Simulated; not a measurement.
Records of electronic-structure calculations.

```
Optical response of a layer of MnH2O2 (model structure)
1.0
     3.39076    0.00000    0.00000
    -1.69538    2.93649    0.00000
     0.00000    0.00000   19.07000
Mn O H
1 2 2
Direct
  0.33333 0.66667 0.50000
  0.00000 0.00000 0.55601
  0.66667 0.33333 0.44399
  0.00000 0.00000 0.60670
  0.66667 0.33333 0.39330
# method: DFT, PBE+U, plane-wave PAW, default files, scalar-relativistic, independent-particle optical response without local fields (and 2 further levels or steps)
# program: unnamed code
# settings of one run: response mesh 12×12×1, line width 0.15 eV, cutoff 420 eV, Gaussian occupations, smearing width 0.02 eV, geometry relaxed, collinear spin, starting moments 4 0 0 0 0 μB
# cost: 3 runs, 90 s in all on 4 threads of Intel Xeon Platinum 8259CL at 2.50GHz (Skylake/Cascade Lake), shared host (the runs of this entry)
# notes: The run is spin-polarised, with a total moment of 5.00 μB a cell (absolute 5.00). Values taken over the cell’s volume include its vacuum. The program’s warnings: optics gap not shown off mesh. Excitons and phonon-assisted transitions are missing, and so are local fields. The magnetic state comes from one start and need not be the lowest.
# gap on the path: 1.54 eV
# static polarisability along x: 0.889 Å
# onset (0.5 % absorbance, or the direct gap if higher): 3.46 eV
# strongest absorbance peak: 8.77 eV
# peak absorbance: 5.77 %
```

[Logs are printed without paths, hosts, clocks, repeated set-up lines and the standing remarks that a program may print on its own settings, such as how far it seeks lower states.]

[Hosts, paths, dates, database ids (printed as entryN), source tags and the programs' standing remarks are cut or masked in the printed files.]
